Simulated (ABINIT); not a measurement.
# Excitons of Li2HN (R3m) on ever denser meshes, part 2 of 3

Wanted: excitons and ε₂ of Li2HN (R3m).

ABINIT 10.8.3.22 (patched build); PBEsol and many-body steps on it, plane waves. Known limits of the many-body steps: not at the basis limit; coarse k mesh; bindings not settled in the k mesh.

So far. Step 5 (Excitons): The lowest state lies at 3.000 eV, 0.880 eV under the direct gap. Step 6 (Triplet (no exchange term)): The lowest triplet lies at 2.948 eV; without spin-orbit coupling triplets are dark, so no spectrum is read.

## 7. Beyond Tamm-Dancoff

Level of this step: Bethe-Salpeter equation on PBEsol with a scissors shift, plane waves, norm-conserving pseudopotentials (ABINIT).

run.abi reads:

```
acell 3*1.0 Angstrom
rprim 
  1.801550854310 1.040125870694 3.032341226900
  -1.801550854310 1.040125870694 3.032341226900
  0.000000000000 -2.080251741389 3.032341226900
ntypat 3
znucl 3 1 7
natom 4
typat 1 1 2 3
xred 
  0.282210000000 0.282210000000 0.282210000000
  0.747246000000 0.747246000000 0.747246000000
  0.088517000000 0.088517000000 0.088517000000
  0.975026000000 0.975026000000 0.975026000000
pp_dirpath "pseudos"
pseudos "Li.upf, H.upf, N.upf"
ecut 36
ngkpt 4 4 4
nshiftk 1
shiftk 0 0 0
kptopt 1
chksymbreak 0
istwfk *1
occopt 1
irdwfk 1
optdriver 99
bs_calctype 1
mbpt_sciss 1.472 eV
bs_loband 5
nband 8
bs_exchange_term 1
bs_coulomb_term 11
bs_coupling 1
bs_algorithm 1
bs_freq_mesh 0 8 0.05 eV
zcut 0.15 eV
ecuteps 3.6
ecutwfn 18
inclvkb 2
irdscr 1
indata_prefix "in"
outdata_prefix "out"
tmpdata_prefix "tmp"
```

Run with:

```console
$ abinit run.abi > log
```

Numbers of over 12 decimals in the logs are rounded to 6 here.

The program printed:

```text
.Version 10.8.3.22 of ABINIT. v10.8.2 released Aug 2026.

 Symmetries : space group R3 m (#160); Bravais hR (rhombohedral)
[... echo of the input left out ...]
== DATASET  1 ==================================================================
-   mpi_nproc: 1, omp_nthreads: -1 (-1 if OMP is not activated)

--- !DatasetInfo
iteration_state: {dtset: 1, }
dimensions: {natom: 4, nkpt: 13, mband: 8, nsppol: 1, nspinor: 1, nspden: 1, mpw: 875, }
cutoff_energies: {ecut:  18.0, pawecutdg:  -1.0, }
electrons: {nelect:   1.20000000E+01, charge:   0.00000000E+00, occopt:   1.00000000E+00, tsmear:   1.00000000E-02, }

 Exciton: Calculation of dielectric properties by solving the Bethe-Salpeter equation
 in frequency domain and reciprocal space on a transitions basis set.
 Based on a program developed by L. Reining, V. Olevano, F. Sottile,
 S. Albrecht, and G. Onida. Incorporated in ABINIT by M. Giantomassi.

.Using double precision arithmetic ; gwpc =  8

[... cell and pseudopotentials left out ...]
--------------------------------------------------------------------------------

 ==== K-mesh for the wavefunctions ====
 Number of points in the irreducible wedge :    13
[... list of points left out ...]
 Together with  6 symmetry operations and time-reversal symmetry
 yields    64 points in the full Brillouin Zone.

 ==== Q-mesh for the screening function ====
 Number of points in the irreducible wedge :    13
[... list of points left out ...]
 Together with  6 symmetry operations and time-reversal symmetry
 yields    64 points in the full Brillouin Zone.

 vcoul_init : cutoff-mode = AUXILIARY_FUNCTION
 q-points for optical limit:   1
     1)      0.000010    0.000020    0.000030
 setmesh: FFT mesh size selected  =    20x   20x   20
          total number of points  =         8000

[...]
q = (  0.887712  0.000000  0.000000) [r.l.u.]
 q = (  0.000000  0.887712  0.000000) [r.l.u.]
 q = (  0.000000  0.000000  0.887712) [r.l.u.]
 q = (  0.541833 -0.541833  0.000000) [r.l.u.]
 q = (  0.312827  0.312827 -0.625655) [r.l.u.]
 q = (  0.912005  0.912005  0.912005) [r.l.u.]
 Number of electrons calculated from density =   11.9893; Expected =   12.0000
 average of density, n =  0.052112
 r_s =    1.6608
 omega_plasma =   22.0203 [eV]

. Writing resonant excitonic Hamiltonian on file out_BSR; file size=   0.00 [Gb].
. Writing coupling excitonic Hamiltonian on file out_BSC; file size=   0.00 [Gb].
. Direct diagonalization of the full excitonic Hamiltonian, Matrix size= 512
. Using LAPACK sequential version to solve FHv = ev with H positive definite.
 First excitonic eigenvalue:    3.00 [eV].
 Last  excitonic eigenvalue:   10.25 [eV].

 GW  direct gap       3.88  0.00 [eV]
 EXC direct gap       3.00  0.00 [eV]
 EXC binding energy   0.88  0.00 [eV]

 Excitonic eigenvalues up to the GW energy gap [eV]
257 (  3.00  0.00)
258 (  3.00  0.00)

 Macroscopic dielectric function:
 omega [eV] <KS_RPA_nlf>  <GW_RPA_nlf>  <BSE>
   0.0000   2.8150   0.0000   2.3834   0.0000   2.7500   0.0000
   0.0500   2.8153   0.0016   2.3835   0.0006   2.7502   0.0013
   0.1000   2.8161   0.0031   2.3837   0.0011   2.7509   0.0027
[...]
0.4000   2.8318   0.0129   2.3893   0.0045   2.7643   0.0109
   0.4500   2.8364   0.0147   2.3909   0.0051   2.7681   0.0123

 Writing KS-RPA macroscopic dielectric function without local fields to file: out_RPA_NLF_MDF
 Writing GW-RPA macroscopic dielectric function without local fields to file: out_GW_NLF_MDF
 Writing EXC Macroscopic dielectric function to file: out_EXC_MDF

== END DATASET(S) ==============================================================
================================================================================

 -outvars: echo values of variables after computation  --------
           etotal      0.0000000000E+00
            nband           8
             nkpt          13
          spgroup         160
 [... the other variables as echoed above ...]

 Calculation completed.
```

This step gave:

| Quantity | Value |
| --- | --- |
| direct gap of the transition levels | 3.880 eV |
| transitions in the window | 256 |
| lowest state | 3 eV |
| binding of the lowest state below the direct gap | 0.8800 eV |
| Coulomb term of one mesh cell | 0.8652 eV |

The binding is 1.0 times the screened Coulomb term of one mesh cell (0.87 eV), so it is not shown settled.

The lowest state lies at 3.000 eV, 0.880 eV under the direct gap.

## 8. RPA with local fields (no direct term)

run.abi, as its differences from that of step 7:

```diff
@@ -28,9 +28,9 @@
 mbpt_sciss 1.472 eV
-bs_loband 5
+bs_loband 4
 nband 8
 bs_exchange_term 1
-bs_coulomb_term 11
-bs_coupling 1
-bs_algorithm 1
-bs_freq_mesh 0 8 0.05 eV
+bs_coulomb_term 0
+bs_coupling 0
+bs_algorithm 2
+bs_freq_mesh 0 10 0.1 eV
 zcut 0.15 eV
@@ -40,2 +40,4 @@
 irdscr 1
+bs_haydock_niter 300
+bs_haydock_tol -0.02 0
 indata_prefix "in"
```

Run with:

```console
$ abinit run.abi > log
```

The program printed:

```text
.Version 10.8.3.22 of ABINIT. v10.8.2 released Aug 2026.

 Symmetries : space group R3 m (#160); Bravais hR (rhombohedral)
[... echo of the input left out ...]
== DATASET  1 ==================================================================
-   mpi_nproc: 1, omp_nthreads: -1 (-1 if OMP is not activated)

--- !DatasetInfo
iteration_state: {dtset: 1, }
dimensions: {natom: 4, nkpt: 13, mband: 8, nsppol: 1, nspinor: 1, nspden: 1, mpw: 875, }
cutoff_energies: {ecut:  18.0, pawecutdg:  -1.0, }
[...]
0.1000   3.1707   0.0033   2.6863   0.0012   2.6265   0.0011
   0.2000   3.1740   0.0066   2.6875   0.0024   2.6276   0.0022
[...]
0.8000   3.2437   0.0301   2.7121   0.0101   2.6502   0.0093
   0.9000   3.2652   0.0352   2.7193   0.0115   2.6568   0.0106

== END DATASET(S) ==============================================================
================================================================================

 -outvars: echo values of variables after computation  --------
           etotal      0.0000000000E+00
            nband           8
             nkpt          13
          spgroup         160
 [... the other variables as echoed above ...]

 Calculation completed.
```

This step gave:

- direct gap of the transition levels: 3.880 eV
- transitions in the window: 384

## 9. Model screening

run.abi, as its differences from that of step 8:

```diff
@@ -31,3 +31,3 @@
 bs_exchange_term 1
-bs_coulomb_term 0
+bs_coulomb_term 21
 bs_coupling 0
@@ -39,3 +39,4 @@
 inclvkb 2
-irdscr 1
+mdf_epsinf 3.64
+irdden 1
 bs_haydock_niter 300
```

Run with:

```console
$ abinit run.abi > log
```

The program printed:

```text
.Version 10.8.3.22 of ABINIT. v10.8.2 released Aug 2026.

 Symmetries : space group R3 m (#160); Bravais hR (rhombohedral)
[... echo of the input left out ...]
== DATASET  1 ==================================================================
-   mpi_nproc: 1, omp_nthreads: -1 (-1 if OMP is not activated)

--- !DatasetInfo
iteration_state: {dtset: 1, }
dimensions: {natom: 4, nkpt: 13, mband: 8, nsppol: 1, nspinor: 1, nspden: 1, mpw: 875, }
cutoff_energies: {ecut:  18.0, pawecutdg:  -1.0, }
[...]
0.1000   3.1707   0.0033   2.6863   0.0012   3.1328   0.0028
   0.2000   3.1740   0.0066   2.6875   0.0024   3.1356   0.0057
[...]
0.8000   3.2437   0.0301   2.7121   0.0101   3.1943   0.0247
   0.9000   3.2652   0.0352   2.7193   0.0115   3.2119   0.0285

== END DATASET(S) ==============================================================
================================================================================

 -outvars: echo values of variables after computation  --------
           etotal      0.0000000000E+00
            nband           8
             nkpt          13
          spgroup         160
 [... the other variables as echoed above ...]

 Calculation completed.
```

This step gave:

| Quantity | Value |
| --- | --- |
| direct gap of the transition levels | 3.880 eV |
| transitions in the window | 384 |
| Coulomb term of one mesh cell | 0.8652 eV |

## 10. Empty states on the mesh, 6×6×6 mesh, 22 bands

This step: DFT, PBEsol, plane waves, norm-conserving pseudopotentials.

run.abi reads:

```
acell 3*1.0 Angstrom
rprim 
  1.801550854310 1.040125870694 3.032341226900
  -1.801550854310 1.040125870694 3.032341226900
  0.000000000000 -2.080251741389 3.032341226900
ntypat 3
znucl 3 1 7
natom 4
typat 1 1 2 3
xred 
  0.282210000000 0.282210000000 0.282210000000
  0.747246000000 0.747246000000 0.747246000000
  0.088517000000 0.088517000000 0.088517000000
  0.975026000000 0.975026000000 0.975026000000
pp_dirpath "pseudos"
pseudos "Li.upf, H.upf, N.upf"
ecut 36
ngkpt 6 6 6
nshiftk 1
shiftk 0.11 0.21 0.31
kptopt 3
chksymbreak 0
iscf -2
irdden 1
istwfk *1
nband 22
nbdbuf 4
tolwfr 1e-09
nstep 60
prtvol 0
indata_prefix "in"
outdata_prefix "out"
tmpdata_prefix "tmp"
```

Run with:

```console
$ abinit run.abi > log
```

The program printed:

```text
.Version 10.8.3.22 of ABINIT. v10.8.2 released Aug 2026.

 Symmetries : space group R3 m (#160); Bravais hR (rhombohedral)
[... echo of the input left out ...]
== DATASET  1 ==================================================================
-   mpi_nproc: 1, omp_nthreads: -1 (-1 if OMP is not activated)

--- !DatasetInfo
iteration_state: {dtset: 1, }
dimensions: {natom: 4, nkpt: 216, mband: 22, nsppol: 1, nspinor: 1, nspden: 1, mpw: 2396, }
cutoff_energies: {ecut:  36.0, pawecutdg:  -1.0, }
[...]
-1.57184   -1.55320   -0.46918   -0.07465    0.04789    0.04904    0.14038    0.29922
   0.36011    0.36033    0.51763    0.55925    0.58260    0.60598    0.62835    0.72621
   0.86014    0.88001    0.88387    0.90732    1.12152    1.31828
 prteigrs : prtvol=0 or 1, do not print more k-points.

== END DATASET(S) ==============================================================
================================================================================

 -outvars: echo values of variables after computation  --------
            nband          22
             nkpt         216
          spgroup         160
 [... the other variables as echoed above ...]

 Calculation completed.
```

This step gave:

| Quantity | Value |
| --- | --- |
| gap | 2.485 eV |
| k of the valence top | 0.0183, 0.035, 0.0517 |
| k of the conduction bottom | 0.0183, 0.035, 0.0517 |
| least direct gap | 2.485 eV |
| k points computed | 216 |
| lowest point of the top converged band, above the valence top | 21.81 eV |

On this mesh the gap is 2.485 eV.

## 11. Denser, shifted k mesh (6×6×6)

This step: Bethe-Salpeter equation on PBEsol with a scissors shift, plane waves, norm-conserving pseudopotentials.

run.abi, as its differences from that of step 10:

```diff
@@ -22,10 +22,23 @@
 chksymbreak 0
-iscf -2
+istwfk *1
+occopt 1
+irdwfk 1
+optdriver 99
+bs_calctype 1
+mbpt_sciss 1.472 eV
+bs_loband 4
+nband 8
+bs_exchange_term 1
+bs_coulomb_term 21
+bs_coupling 0
+bs_algorithm 2
+bs_freq_mesh 0 10 0.1 eV
+zcut 0.15 eV
+ecuteps 3
+ecutwfn 18
+inclvkb 2
+mdf_epsinf 3.64
 irdden 1
-istwfk *1
-nband 22
-nbdbuf 4
-tolwfr 1e-09
-nstep 60
-prtvol 0
+bs_haydock_niter 300
+bs_haydock_tol -0.02 0
 indata_prefix "in"
```

Run with:

```console
$ abinit run.abi > log
```

The program printed:

```text
.Version 10.8.3.22 of ABINIT. v10.8.2 released Aug 2026.

 Symmetries : space group R3 m (#160); Bravais hR (rhombohedral)
[... echo of the input left out ...]
== DATASET  1 ==================================================================
-   mpi_nproc: 1, omp_nthreads: -1 (-1 if OMP is not activated)

--- !DatasetInfo
iteration_state: {dtset: 1, }
dimensions: {natom: 4, nkpt: 216, mband: 8, nsppol: 1, nspinor: 1, nspden: 1, mpw: 872, }
cutoff_energies: {ecut:  18.0, pawecutdg:  -1.0, }
[...]
0.1000   2.9375   0.0023   2.5320   0.0010   2.9632   0.0022
   0.2000   2.9398   0.0046   2.5330   0.0019   2.9654   0.0045
[...]
0.8000   2.9875   0.0201   2.5525   0.0080   3.0117   0.0193
   0.9000   3.0018   0.0232   2.5582   0.0091   3.0254   0.0221

== END DATASET(S) ==============================================================
================================================================================

 -outvars: echo values of variables after computation  --------
           etotal      0.0000000000E+00
            nband           8
             nkpt         216
          spgroup         160
 [... the other variables as echoed above ...]

 Calculation completed.
```

Numbers from this step:

- direct gap of the transition levels: 3.957 eV
- transitions in the window: 1296
- Coulomb term of one mesh cell: 0.5768 eV

## 12. Empty states on the mesh, 8×8×8 mesh, 22 bands

This step: DFT, PBEsol, plane waves, norm-conserving pseudopotentials.

run.abi, as its differences from that of step 11:

```diff
@@ -17,3 +17,3 @@
 ecut 36
-ngkpt 6 6 6
+ngkpt 8 8 8
 nshiftk 1
@@ -22,23 +22,10 @@
 chksymbreak 0
+iscf -2
+irdden 1
 istwfk *1
-occopt 1
-irdwfk 1
-optdriver 99
-bs_calctype 1
-mbpt_sciss 1.472 eV
-bs_loband 4
-nband 8
-bs_exchange_term 1
-bs_coulomb_term 21
-bs_coupling 0
-bs_algorithm 2
-bs_freq_mesh 0 10 0.1 eV
-zcut 0.15 eV
-ecuteps 3
-ecutwfn 18
-inclvkb 2
-mdf_epsinf 3.64
-irdden 1
-bs_haydock_niter 300
-bs_haydock_tol -0.02 0
+nband 22
+nbdbuf 4
+tolwfr 1e-09
+nstep 60
+prtvol 0
 indata_prefix "in"
```

Run with:

```console
$ abinit run.abi > log
```

The program printed:

```text
.Version 10.8.3.22 of ABINIT. v10.8.2 released Aug 2026.

 Symmetries : space group R3 m (#160); Bravais hR (rhombohedral)
[... echo of the input left out ...]
== DATASET  1 ==================================================================
-   mpi_nproc: 1, omp_nthreads: -1 (-1 if OMP is not activated)

--- !DatasetInfo
iteration_state: {dtset: 1, }
dimensions: {natom: 4, nkpt: 512, mband: 22, nsppol: 1, nspinor: 1, nspden: 1, mpw: 2396, }
cutoff_energies: {ecut:  36.0, pawecutdg:  -1.0, }
[...]
-1.57184   -1.55320   -0.46928   -0.07394    0.04854    0.04920    0.13931    0.29900
   0.35968    0.35981    0.51905    0.56597    0.58257    0.60364    0.61960    0.72689
   0.86028    0.88152    0.88401    0.90542    1.12136    1.33863
 prteigrs : prtvol=0 or 1, do not print more k-points.

== END DATASET(S) ==============================================================
================================================================================

 -outvars: echo values of variables after computation  --------
            nband          22
             nkpt         512
          spgroup         160
 [... the other variables as echoed above ...]

 Calculation completed.
```

This step gave:

| Quantity | Value |
| --- | --- |
| gap | 2.452 eV |
| k of the valence top | 0.0138, 0.0263, 0.0388 |
| k of the conduction bottom | 0.0138, 0.0263, 0.0388 |
| least direct gap | 2.452 eV |
| k points computed | 512 |
| lowest point of the top converged band, above the valence top | 21.72 eV |

On this mesh the gap is 2.452 eV.

## 13. Denser, shifted k mesh (8×8×8)

This step: Bethe-Salpeter equation on PBEsol with a scissors shift, plane waves, norm-conserving pseudopotentials.

run.abi, as its differences from that of step 12:

```diff
@@ -22,10 +22,23 @@
 chksymbreak 0
-iscf -2
+istwfk *1
+occopt 1
+irdwfk 1
+optdriver 99
+bs_calctype 1
+mbpt_sciss 1.472 eV
+bs_loband 4
+nband 8
+bs_exchange_term 1
+bs_coulomb_term 21
+bs_coupling 0
+bs_algorithm 2
+bs_freq_mesh 0 10 0.1 eV
+zcut 0.15 eV
+ecuteps 3
+ecutwfn 18
+inclvkb 2
+mdf_epsinf 3.64
 irdden 1
-istwfk *1
-nband 22
-nbdbuf 4
-tolwfr 1e-09
-nstep 60
-prtvol 0
+bs_haydock_niter 300
+bs_haydock_tol -0.02 0
 indata_prefix "in"
```

Run with:

```console
$ abinit run.abi > log
```

The program printed:

```text
.Version 10.8.3.22 of ABINIT. v10.8.2 released Aug 2026.

 Symmetries : space group R3 m (#160); Bravais hR (rhombohedral)
[... echo of the input left out ...]
== DATASET  1 ==================================================================
-   mpi_nproc: 1, omp_nthreads: -1 (-1 if OMP is not activated)

--- !DatasetInfo
iteration_state: {dtset: 1, }
dimensions: {natom: 4, nkpt: 512, mband: 8, nsppol: 1, nspinor: 1, nspden: 1, mpw: 874, }
cutoff_energies: {ecut:  18.0, pawecutdg:  -1.0, }
[...]
0.1000   2.9257   0.0022   2.5248   0.0009   2.9513   0.0022
   0.2000   2.9279   0.0045   2.5257   0.0019   2.9535   0.0044
[...]
0.8000   2.9742   0.0194   2.5450   0.0079   2.9988   0.0188
   0.9000   2.9880   0.0224   2.5506   0.0089   3.0122   0.0216

== END DATASET(S) ==============================================================
================================================================================

 -outvars: echo values of variables after computation  --------
           etotal      0.0000000000E+00
            nband           8
             nkpt         512
          spgroup         160
 [... the other variables as echoed above ...]

 Calculation completed.
```

This step gave:

| Quantity | Value |
| --- | --- |
| direct gap of the transition levels | 3.924 eV |
| transitions in the window | 3072 |
| Coulomb term of one mesh cell | 0.4326 eV |

The ε₂ has structure finer than the step of the table below, so its rows give means over 0.5 eV, whole bins alone (the curve runs from 0 to 10 eV). Peaks (eV: height): BSE 3.70: 2.38, 5.20: 6.29, 6.70: 3.10, 7.50: 3.95, 8.30: 4.04; no electron-hole interaction 6.20: 3.64, 9.50: 3.94; Kohn-Sham, no shift 4.70: 3.63, 8.00: 3.92.

Mean over the three Cartesian directions of q; broadening 0.15 eV; transition window only. Limits: finite bands, cutoff and mesh; exciton not shown settled in the k mesh. Table of ε₂ by photon energy; means over each step:

| photon energy (eV) | BSE | no electron-hole interaction | Kohn-Sham, no shift |
| --- | --- | --- | --- |
| 0.5 | 0.0112 | 0.00487 | 0.0114 |
| 1.0 | 0.0243 | 0.0101 | 0.0253 |
| 1.5 | 0.0422 | 0.0164 | 0.0468 |
| 2.0 | 0.0721 | 0.0244 | 0.105 |
| 2.5 | 0.140 | 0.0361 | 0.366 |
| 3.0 | 0.492 | 0.0566 | 0.762 |
| 3.5 | 2.06 | 0.120 | 0.942 |
| 4.0 | 1.84 | 0.392 | 1.50 |
| 4.5 | 1.97 | 0.785 | 3.04 |
| 5.0 | 4.32 | 0.964 | 3.51 |
| 5.5 | 3.24 | 1.56 | 3.16 |
| 6.0 | 2.53 | 3.13 | 2.49 |
| 6.5 | 2.61 | 3.49 | 1.68 |
| 7.0 | 2.52 | 3.15 | 2.63 |
| 7.5 | 3.29 | 2.42 | 2.98 |
| 8.0 | 3.12 | 1.69 | 3.79 |
| 8.5 | 3.16 | 2.69 | 3.48 |
| 9.0 | 2.20 | 3.00 | 3.05 |
| 9.5 | 1.47 | 3.81 | 1.25 |

[end of part 2 of 3]

[Paths, hosts, dates, memory and timing lines, banners, echoed tables and standing remarks are left out of the program output.]

[Logs are printed without paths, hosts, clocks, repeated set-up lines and the standing remarks that a program may print on its own settings, such as how far it seeks lower states.]

[Runs of the session that timed out or met a known fault of the program may be left out.]

[Hosts, paths, dates, database ids (printed as entryN), source tags and the programs' standing remarks are cut or masked in the printed files.]

[G0W0 gaps are taken among the corrected bands and points alone; a level outside them can change the order at an edge.]

[Where the unnamed code stands beside ABINIT at settings called matched, ABINIT's density can come from a denser mesh and the files from another edition; pairs whose starting gaps differed by over 0.03 eV were left out, so agreement reads better than it is.]
